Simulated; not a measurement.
**AlH3 (R-3c): V_Al, q = 0**

How does the lattice of AlH3 (R-3c) respond to V_Al at charge 0, and which states lie at the filling edge? The model is a cell of 64 host atoms with 1 Al taken out.

Method: plane-wave PAW DFT, PBEsol, r2SCAN and PBE0; relaxation and single points of a defect supercell.

Report form: the programs' logs are mostly left out.

In doubt: a hybrid run on one k-point (steps 5, 6), which bears on gaps, levels and energies.

## (1) The starting structure

The cell holds 63 atoms: 15 Al and 48 H. Its edges and angles: a = 9.317 Å, b = 9.317 Å, c = 9.317 Å, α = 55.6°, β = 55.6°, γ = 55.6°. It derives from AlH3 (space group R-3c). Nearest the centre at fractional (0.500, 0.500, 0.500): H43 at 1.72 Å, H28 at 1.72 Å, H56 at 1.72 Å, H23 at 1.72 Å, H38 at 1.72 Å, H13 at 1.72 Å, H52 at 3.09 Å, H14 at 3.09 Å.

Coordinates:

```xyz
63
Lattice="4.3455 2.5088 7.8505 -4.3455 2.5088 7.8505 0.0000 -5.0177 7.8505" Properties=species:S:1:pos:R:3 pbc="T T T"
Al    0.0000    0.0000    5.8878
Al    0.0000    0.0000    0.0000
H    -0.7552    1.2008    4.9065
H     1.4175    0.0536    4.9065
H     0.6623    1.2544    6.8691
H    -1.4175   -0.0536    6.8691
H     0.7552   -1.2008    6.8691
H    -0.6623   -1.2544    4.9065
Al    0.0000   -2.5088    9.8131
Al    0.0000   -2.5088    3.9252
H    -0.7552   -1.3080    8.8318
H     1.4175   -2.4552    8.8318
H     0.6623   -1.2544   10.7944
H    -1.4175   -2.5625   10.7944
H     0.7552   -3.7097   10.7944
H    -0.6623   -3.7633    8.8318
Al   -2.1727    1.2544    9.8131
Al   -2.1727    1.2544    3.9252
H    -2.9279    2.4552    8.8318
H    -0.7552    1.3080    8.8318
H    -1.5104    2.5088   10.7944
H    -3.5903    1.2008   10.7944
H    -1.4175    0.0536   10.7944
H    -2.8351    0.0000    8.8318
Al   -2.1727   -1.2544   13.7383
Al   -2.1727   -1.2544    7.8505
H    -2.9279   -0.0536   12.7570
H    -0.7552   -1.2008   12.7570
H    -1.5104    0.0000   14.7196
H    -3.5903   -1.3080   14.7196
H    -1.4175   -2.4552   14.7196
H    -2.8351   -2.5088   12.7570
Al    2.1727    1.2544    9.8131
Al    2.1727    1.2544    3.9252
H     1.4175    2.4552    8.8318
H     3.5903    1.3080    8.8318
H     2.8351    2.5088   10.7944
H     0.7552    1.2008   10.7944
H     2.9279    0.0536   10.7944
H     1.5104    0.0000    8.8318
Al    2.1727   -1.2544   13.7383
Al    2.1727   -1.2544    7.8505
H     1.4175   -0.0536   12.7570
H     3.5903   -1.2008   12.7570
H     2.8351    0.0000   14.7196
H     0.7552   -1.3080   14.7196
H     2.9279   -2.4552   14.7196
H     1.5104   -2.5088   12.7570
Al    0.0000    2.5088   13.7383
Al    0.0000    2.5088    7.8505
H    -0.7552    3.7097   12.7570
H     1.4175    2.5625   12.7570
H     0.6623    3.7633   14.7196
H    -1.4175    2.4552   14.7196
H     0.7552    1.3080   14.7196
H    -0.6623    1.2544   12.7570
Al    0.0000    0.0000   17.6635
H    -0.7552    1.2008   16.6822
H     1.4175    0.0536   16.6822
H     0.6623    1.2544   18.6448
H    -1.4175   -0.0536   18.6448
H     0.7552   -1.2008   18.6448
H    -0.6623   -1.2544   16.6822
```

Screening for the image-charge correction: ε∞ = (4.97, 4.97, 5.17), ε0 = (11.61, 11.61, 14.44), computed on the host (DFPT, PBEsol).

The cell's shortest repeat is 8.7 Å.

Spin is on, and the cell's moment is fixed at 3 μB.

## (2) Geometry, PBEsol

Random displacements of about 0.03 Å break the site symmetry at the start, so that the relaxation can reach a distorted minimum if there is one. Forces are taken at the zone centre alone. The moment is locked at 3 μB to get this spin state; other moments, where tried, are runs of their own.

A first try with fixed occupations did not converge (100 cycles in all, 2.4 s). This run has a Fermi–Dirac width of 0.01 eV.

Input file q0_M3.relax_smeared/input.yaml:

```yaml
crystal:
  lattice:
    - [2.17272665, 1.25442433, 3.92522725]
    - [-2.17272665, 1.25442433, 3.92522725]
    - [0.0, -2.50884861, 3.92522727]
  atoms:
    - { symbol: Al, position: [0.5, 0.5, 0.5] }
    - { symbol: Al, position: [0.0, 0.0, 0.0] }
    - { symbol: H, position: [0.402412, 0.75, 0.097588] }
    - { symbol: H, position: [0.75, 0.097588, 0.402412] }
    - { symbol: H, position: [0.902412, 0.597588, 0.25] }
    - { symbol: H, position: [0.25, 0.902412, 0.597588] }
    - { symbol: H, position: [0.597588, 0.25, 0.902412] }
    - { symbol: H, position: [0.097588, 0.402412, 0.75] }
  supercell: [2, 2, 2]
  defects: [{ vacancy: 57 }]
basis:
  ecutwfc: 420
  xc_grid: 2
hamiltonian:
  xc: pbesol
kpoints:
  mp_grid: { grid: [1, 1, 1] }
magnetization:
  spin_polarized: true
  initial_magnetization: 3
  spin_locking: { lock_magnetization: hard }
scf:
  occupations: { method: fermi_dirac, width: 0.01 }
  max_iter: 100
output:
  forces: true
  charged_corrections:
    epsilon: [4.97, 4.97, 5.17]
    static_epsilon: [11.61, 11.61, 14.44]
    defect_position: [0.5, 0.5, 0.5]
relax:
  f_tol: 0.02
  max_steps: 60
  random_displacement: { amplitude: 0.03, seed: 1250 }
checkpoint:
  write: "../q0_M3.relax_smeared.run"
  compress: false
  write_wavefunctions: true
  write_every: 100000
```

The run is started by

```console
dft run input.yaml --threads 32 --pin off --max-ram 131891MiB --backend cuda --events-out ev --progress --plain --runs-dir out
```

Run time: 13 s. Hardware: 1 × NVIDIA GB200 with 32 threads of Arm Neoverse V2, shared host; peak memory 1.2 GiB.

Relaxation path (22 of 37):

```
step  energy less that of the first step (eV)  largest force component (eV/Å)
   1                                   0.0000                          0.4568
   3                                  -0.7966                          0.3515
   4                                  -1.0346                          0.3527
   6                                  -1.4482                          0.2800
   8                                  -1.5487                          0.1665
  10                                  -1.8845                          0.5594
  11                                  -2.1852                          0.7423
  13                                  -2.4970                          2.5024
  15                                  -3.0190                          0.2322
  16                                  -3.0543                          0.4816
  18                                  -3.2023                          1.1866
  20                                  -3.3982                          1.4321
  22                                  -3.5089                          0.4208
  23                                  -3.5240                          0.2129
  25                                  -3.5421                          0.0702
  27                                  -3.5656                          0.0953
  28                                  -3.5318                          0.3309
  30                                  -3.5735                          0.4378
  32                                  -3.5722                          0.0826
  34                                  -3.5782                          0.0639
  35                                  -3.5783                          0.0206
  37                                  -3.5790                          0.0026
```

Relaxation steps 7, 24, 28, 32, 34, 35 were tried and not accepted.

The atoms that moved most (Å, from the sites as typed, ahead of the random displacement, the mean shift of all atoms taken out):

| atom | dx | dy | dz | length |
| --- | --- | --- | --- | --- |
| H13 | -2.085 | 1.255 | 0.333 | 2.456 |
| H28 | -0.043 | 1.154 | 0.252 | 1.182 |
| H38 | 0.577 | -0.650 | 0.801 | 1.182 |
| H23 | 0.253 | -0.262 | -0.379 | 0.526 |
| H56 | 0.066 | -0.430 | 0.208 | 0.483 |
| H43 | 0.075 | 0.157 | -0.436 | 0.470 |
| Al9 | -0.113 | -0.288 | -0.156 | 0.346 |
| H16 | -0.194 | -0.116 | -0.163 | 0.279 |

The largest force component ends at 0.0026 eV/Å, within the tolerance of 0.02 eV/Å. The energy fell by 3.58 eV, counted from the randomly displaced start.

The atoms nearest to the centre after the run:

```csv
atom,distance (Å)
H38,1.456
H28,1.468
H13,1.559
H56,1.564
H43,1.597
H23,1.800
H14,3.023
H48,3.034
H52,3.058
H21,3.068
H27,3.080
```

Among the atoms that came to bonding distance: H43–H38 0.87 Å (from 2.42); H56–H28 0.89 Å (from 2.46); H23–H13 0.79 Å (from 2.46).

## (3) Single point on the relaxed structure

This run also reports how far each state near the gap is spread, and the spin density at the nuclei.

Input file q0_M3.semi/input.yaml:

```yaml
crystal:
  checkpoint: "../q0_M3.relax_smeared.run"
  host: checkpoint
basis:
  ecutwfc: 420
  xc_grid: 2
hamiltonian:
  xc: pbesol
kpoints:
  mp_grid: { grid: [1, 1, 1] }
magnetization:
  spin_polarized: true
  initial_magnetization: 3
  spin_locking: { lock_magnetization: hard }
scf:
  occupations: { method: fermi_dirac, width: 0.01 }
  max_iter: 100
output:
  forces: true
  charged_corrections:
    epsilon: [4.97, 4.97, 5.17]
    static_epsilon: [11.61, 11.61, 14.44]
    defect_position: [0.5, 0.5, 0.5]
  eigenvalues: true
  eigenstates: { localisation: true }
  efg: {}
checkpoint:
  read: "../q0_M3.relax_smeared.run"
  write: "../q0_M3.semi.run"
  compress: false
  write_wavefunctions: false
  write_every: 100000
```

Run time: 2.2 s. Hardware: 1 × NVIDIA GB200 with 32 threads; peak memory 1.3 GiB; 23 s of CPU time.

From eigenstates.tsv, first k-point; energies on the run's zero. The participation number counts the atoms that a state is spread over, of 63; bands count from 0.

```csv
spin,band,energy (eV),occupation,participation,largest share on,share
down,39,0.165,1.00,29.3,H59,0.07
down,40,0.269,1.00,29.9,H62,0.08
down,41,0.400,1.00,19.8,H30,0.13
down,42,0.910,1.00,28.8,H31,0.07
down,43,1.042,1.00,29.6,H5,0.06
down,44,1.049,1.00,23.9,H59,0.09
down,45,3.728,0.00,46.2,Al34,0.04
down,46,4.075,0.00,22.3,H28,0.10
down,47,4.247,0.00,32.5,H38,0.08
down,48,4.960,0.00,50.3,Al17,0.05
down,49,4.989,0.00,45.7,Al9,0.05
up,42,0.843,1.00,29.9,H31,0.06
up,43,1.000,1.00,29.6,H3,0.07
up,44,1.010,1.00,23.7,H61,0.09
up,45,3.215,1.00,18.9,H28,0.12
up,46,3.436,1.00,35.9,Al33,0.07
up,47,3.562,1.00,39.3,Al41,0.07
up,48,4.737,0.00,47.4,Al17,0.05
up,49,4.819,0.00,45.3,Al9,0.05
up,50,4.895,0.00,49.1,Al9,0.04
up,51,4.941,0.00,51.2,Al50,0.03
up,52,5.211,0.00,47.7,Al9,0.05
```

Under PBEsol at the zone centre alone, the highest filled state is spin up, spread over 39 of 63 atoms, and the lowest empty one, 0.17 eV above it, is spin down, spread over 46 of 63 atoms.

The largest moments in the atoms' spheres: Al33 0.04, Al25 0.03, Al41 0.03, Al49 0.03, H28 0.03, Al34 0.02 μB.

Isotropic hyperfine couplings from the contact spin densities (Fermi contact term with core polarisation, no dipolar part), the largest:

```csv
atom,isotope,distance from the centre (Å),contact spin density (e/Å³),A (MHz)
Al25,27Al,3.26,4.01,230.8
Al33,27Al,3.25,3.89,223.8
Al41,27Al,3.19,3.79,218.0
Al49,27Al,3.17,3.43,197.6
Al34,27Al,4.30,2.82,162.5
Al50,27Al,4.62,2.72,156.9
Al18,27Al,4.32,2.63,151.3
Al1,27Al,5.35,2.62,150.8
Al42,27Al,4.61,2.41,138.6
Al57,27Al,5.36,2.35,135.3
```

## (4) Single point, r2SCAN

r2SCAN on the same structure is run to see how far the result rests on the functional, though not on the errors that semilocal functionals share.

q0_M3.scan/input.yaml, as its differences from q0_M3.semi/input.yaml of step 3:

```diff
@@ -4,6 +4,6 @@
 basis:
-  ecutwfc: 420
+  ecutwfc: 500
   xc_grid: 2
 hamiltonian:
-  xc: pbesol
+  xc: r2scan
 kpoints:
@@ -24,7 +24,4 @@
   eigenvalues: true
-  eigenstates: { localisation: true }
-  efg: {}
 checkpoint:
-  read: "../q0_M3.relax_smeared.run"
-  write: "../q0_M3.semi.run"
+  write: "../q0_M3.scan.run"
   compress: false
```

The job ended after 1.8 s (1 × NVIDIA GB200 with 32 threads; peak memory 1.3 GiB; 4.5 s of CPU time).

Under r2SCAN at the zone centre alone the largest force component on this structure is 0.72 eV/Å, so it isn't at rest in these settings. Filled and empty levels lie 0.35 eV apart, against 0.17 eV under PBEsol at the same k-points.

The largest moments in the atoms' spheres: Al33 0.04, Al41 0.04, Al25 0.04, Al49 0.03, H28 0.03, Al34 0.02 μB.

## (5) Relaxation, PBE0

A change of functional changes the forces, most of all where a carrier localises, so the structure is relaxed again under PBE0.

Input file q0_M3.hrelax/input.yaml:

```yaml
crystal:
  checkpoint: "../q0_M3.relax_smeared.run"
  host: checkpoint
basis:
  ecutwfc: 420
  xc_grid: 2
hamiltonian:
  xc: pbe0
kpoints:
  mp_grid: { grid: [1, 1, 1] }
magnetization:
  spin_polarized: true
  initial_magnetization: 3
  spin_locking: { lock_magnetization: hard }
scf:
  occupations: { method: fermi_dirac, width: 0.01 }
  max_iter: 100
output:
  forces: true
  charged_corrections:
    epsilon: [4.97, 4.97, 5.17]
    static_epsilon: [11.61, 11.61, 14.44]
    defect_position: [0.5, 0.5, 0.5]
relax:
  f_tol: 0.03
  max_steps: 40
  escape_saddle: false
checkpoint:
  read: "../q0_M3.relax_smeared.run"
  write: "../q0_M3.hrelax.run"
  compress: false
  write_wavefunctions: true
  write_every: 100000
```

Elapsed: 9.1 s, on 1 × NVIDIA GB200 with 32 threads; peak memory 1.4 GiB; 45 s of CPU time.

The steps of the relaxation:

| step | energy less that of the first step (eV) | largest force component (eV/Å) |
| --- | --- | --- |
| 1 | 0.0000 | 0.6361 |
| 2 | -0.1318 | 0.1606 |
| 3 | -0.1405 | 0.2632 |
| 4 | -0.0969 | 0.3233 |
| 5 | -0.1626 | 0.0587 |
| 6 | -0.1633 | 0.0478 |
| 7 | -0.1620 | 0.0472 |
| 8 | -0.1635 | 0.0289 |

Relaxation steps 4, 7 were tried and not accepted.

The atoms that moved most (Å):

```
atom      dx      dy      dz  length
 H13   0.096   0.069   0.007   0.119
 H43  -0.033  -0.017  -0.067   0.077
 H28   0.025  -0.069   0.015   0.075
 H53  -0.072  -0.016  -0.009   0.074
 H23   0.054   0.029   0.035   0.071
 H38  -0.051  -0.012  -0.047   0.070
 H29  -0.068   0.012   0.000   0.070
 H56  -0.015  -0.061   0.025   0.067
```

The largest force component ends at 0.0289 eV/Å, within the tolerance of 0.03 eV/Å. The energy fell by 0.16 eV.

Neighbours of the ideal centre at the end:

| atom | distance (Å) |
| --- | --- |
| H38 | 1.411 |
| H13 | 1.470 |
| H28 | 1.472 |
| H43 | 1.542 |
| H56 | 1.558 |
| H23 | 1.735 |
| H14 | 3.013 |
| H48 | 3.037 |
| H52 | 3.060 |
| H21 | 3.064 |
| H27 | 3.086 |

## (6) Single point

Input file q0_M3.hyb/input.yaml:

```yaml
crystal:
  checkpoint: "../q0_M3.hrelax.run"
  host: checkpoint
basis:
  ecutwfc: 420
  xc_grid: 2
hamiltonian:
  xc: pbe0
kpoints:
  mp_grid: { grid: [1, 1, 1] }
magnetization:
  spin_polarized: true
  initial_magnetization: 3
  spin_locking: { lock_magnetization: hard }
scf:
  occupations: { method: fermi_dirac, width: 0.01 }
  max_iter: 100
output:
  forces: true
  charged_corrections:
    epsilon: [4.97, 4.97, 5.17]
    static_epsilon: [11.61, 11.61, 14.44]
    defect_position: [0.5, 0.5, 0.5]
  eigenvalues: true
  eigenstates: { localisation: true }
  efg: {}
checkpoint:
  read: "../q0_M3.hrelax.run"
  write: "../q0_M3.hyb.run"
  compress: false
  write_wavefunctions: false
  write_every: 100000
```

Elapsed: 4.1 s, on 1 × NVIDIA GB200 with 32 threads; peak memory 1.5 GiB; 42 s of CPU time.

Under PBE0 at the zone centre alone, the highest filled state is spin up, spread over 47 of 63 atoms, and the lowest empty one, 1.35 eV above it, is spin down, spread over 47 of 63 atoms.

The largest moments in the atoms' spheres: Al41 0.04, Al33 0.04, Al25 0.03, Al49 0.03, H28 0.03, H56 0.02 μB.

Contact couplings A = (2/3) μ0 ge μB gN μN ρs / (2S h), for each element's most abundant magnetic isotope:

| atom | isotope | distance from the centre (Å) | contact spin density (e/Å³) | A (MHz) |
| --- | --- | --- | --- | --- |
| Al41 | 27Al | 3.16 | 4.25 | 244.6 |
| Al33 | 27Al | 3.24 | 4.16 | 239.6 |
| Al25 | 27Al | 3.25 | 3.91 | 225.4 |
| Al49 | 27Al | 3.14 | 3.63 | 208.9 |
| Al50 | 27Al | 4.62 | 2.87 | 165.2 |

## (7) Results

```
charge                                                                 : 0
total moment                                                           : 3.00 μB, locked in the input
energy over the lowest state of this charge, uncorrected               : 2.37 eV
energy gained in the first finished relaxation of this state as set up : 3.58 eV, from the randomly displaced start
largest displacement from the ideal sites (PBE0)                       : 2.43 Å, counted against the far atoms
atoms nearest to the centre (PBE0)                                     : H 1.41, H 1.47, H 1.47, H 1.54, H 1.56, H 1.73 Å
highest filled state at the first k-point (PBEsol, zone centre alone)  : spin up, spread over 39 of 63 atoms
lowest empty state at the first k-point (PBEsol, zone centre alone)    : 0.17 eV above it, spin down, spread over 46 of 63 atoms
largest moment in an atom's sphere (PBEsol, zone centre alone)         : 0.04 μB on Al33, 3.2 Å from the centre; 3 others come within a tenth of that
largest moment in an atom's sphere (r2SCAN, zone centre alone)         : 0.04 μB on Al33, 3.2 Å from the centre; 2 others come within a tenth of that
highest filled state at the first k-point (PBE0, zone centre alone)    : spin up, spread over 47 of 63 atoms
lowest empty state at the first k-point (PBE0, zone centre alone)      : 1.35 eV above it, spin down, spread over 47 of 63 atoms
largest moment in an atom's sphere (PBE0, zone centre alone)           : 0.04 μB on Al41, 3.2 Å from the centre; 3 others come within a tenth of that
largest contact hyperfine coupling (PBE0, zone centre alone)           : 245 MHz (27Al, Al41)
```

In words: At charge 0 the cell relaxes by 3.58 eV from its start (a figure that depends in part on that start) in its first finished relaxation; after the last one (PBE0) atoms stand up to 2.43 Å from the ideal sites; at the first k-point (PBEsol, zone centre alone) the highest filled state is spread over 39 of 63 atoms and the lowest empty one lies 0.17 eV above it. Another run of this charge, with another spin or start, lies 2.37 eV lower under PBE0 at the zone centre alone, so this is not the ground state. The energy fell by 3.579 eV from the randomly displaced start; against the sites as typed, H13 ends farthest off, by 2.46 Å, once the mean shift is taken out. Under PBEsol the spin or a carrier reads as spread out; as far as it is, those hyperfine couplings shrink as the cell grows and aren't those of a centre alone. Under r2SCAN at the zone centre alone the largest force component on this structure is 0.72 eV/Å, so it isn't at rest in these settings. Under PBE0, from the first step to the last the energy fell by 0.163 eV, and the largest move was 0.12 Å (H13). Fixed occupations did not converge here, and a width of 0.01 eV did. Limits (PBE0 results): sampling at the zone centre alone can move energies of charged and open-shell states by tenths of an eV or more in cells of this size; the images are only 8.7 Å apart.

[Logs are printed without paths, hosts, clocks, repeated set-up lines and the standing remarks that a program may print on its own settings, such as how far it seeks lower states.]

[Hosts, paths, dates, database ids (printed as entryN), source tags and the programs' standing remarks are cut or masked in the printed files.]

[A defect's name tells the site on which it was built; relaxed atoms can leave that site.]

[For some hosts the program warned that the k-mesh of the response run may be too coarse for force constants and the static dielectric constant; such warnings are not shown here.]
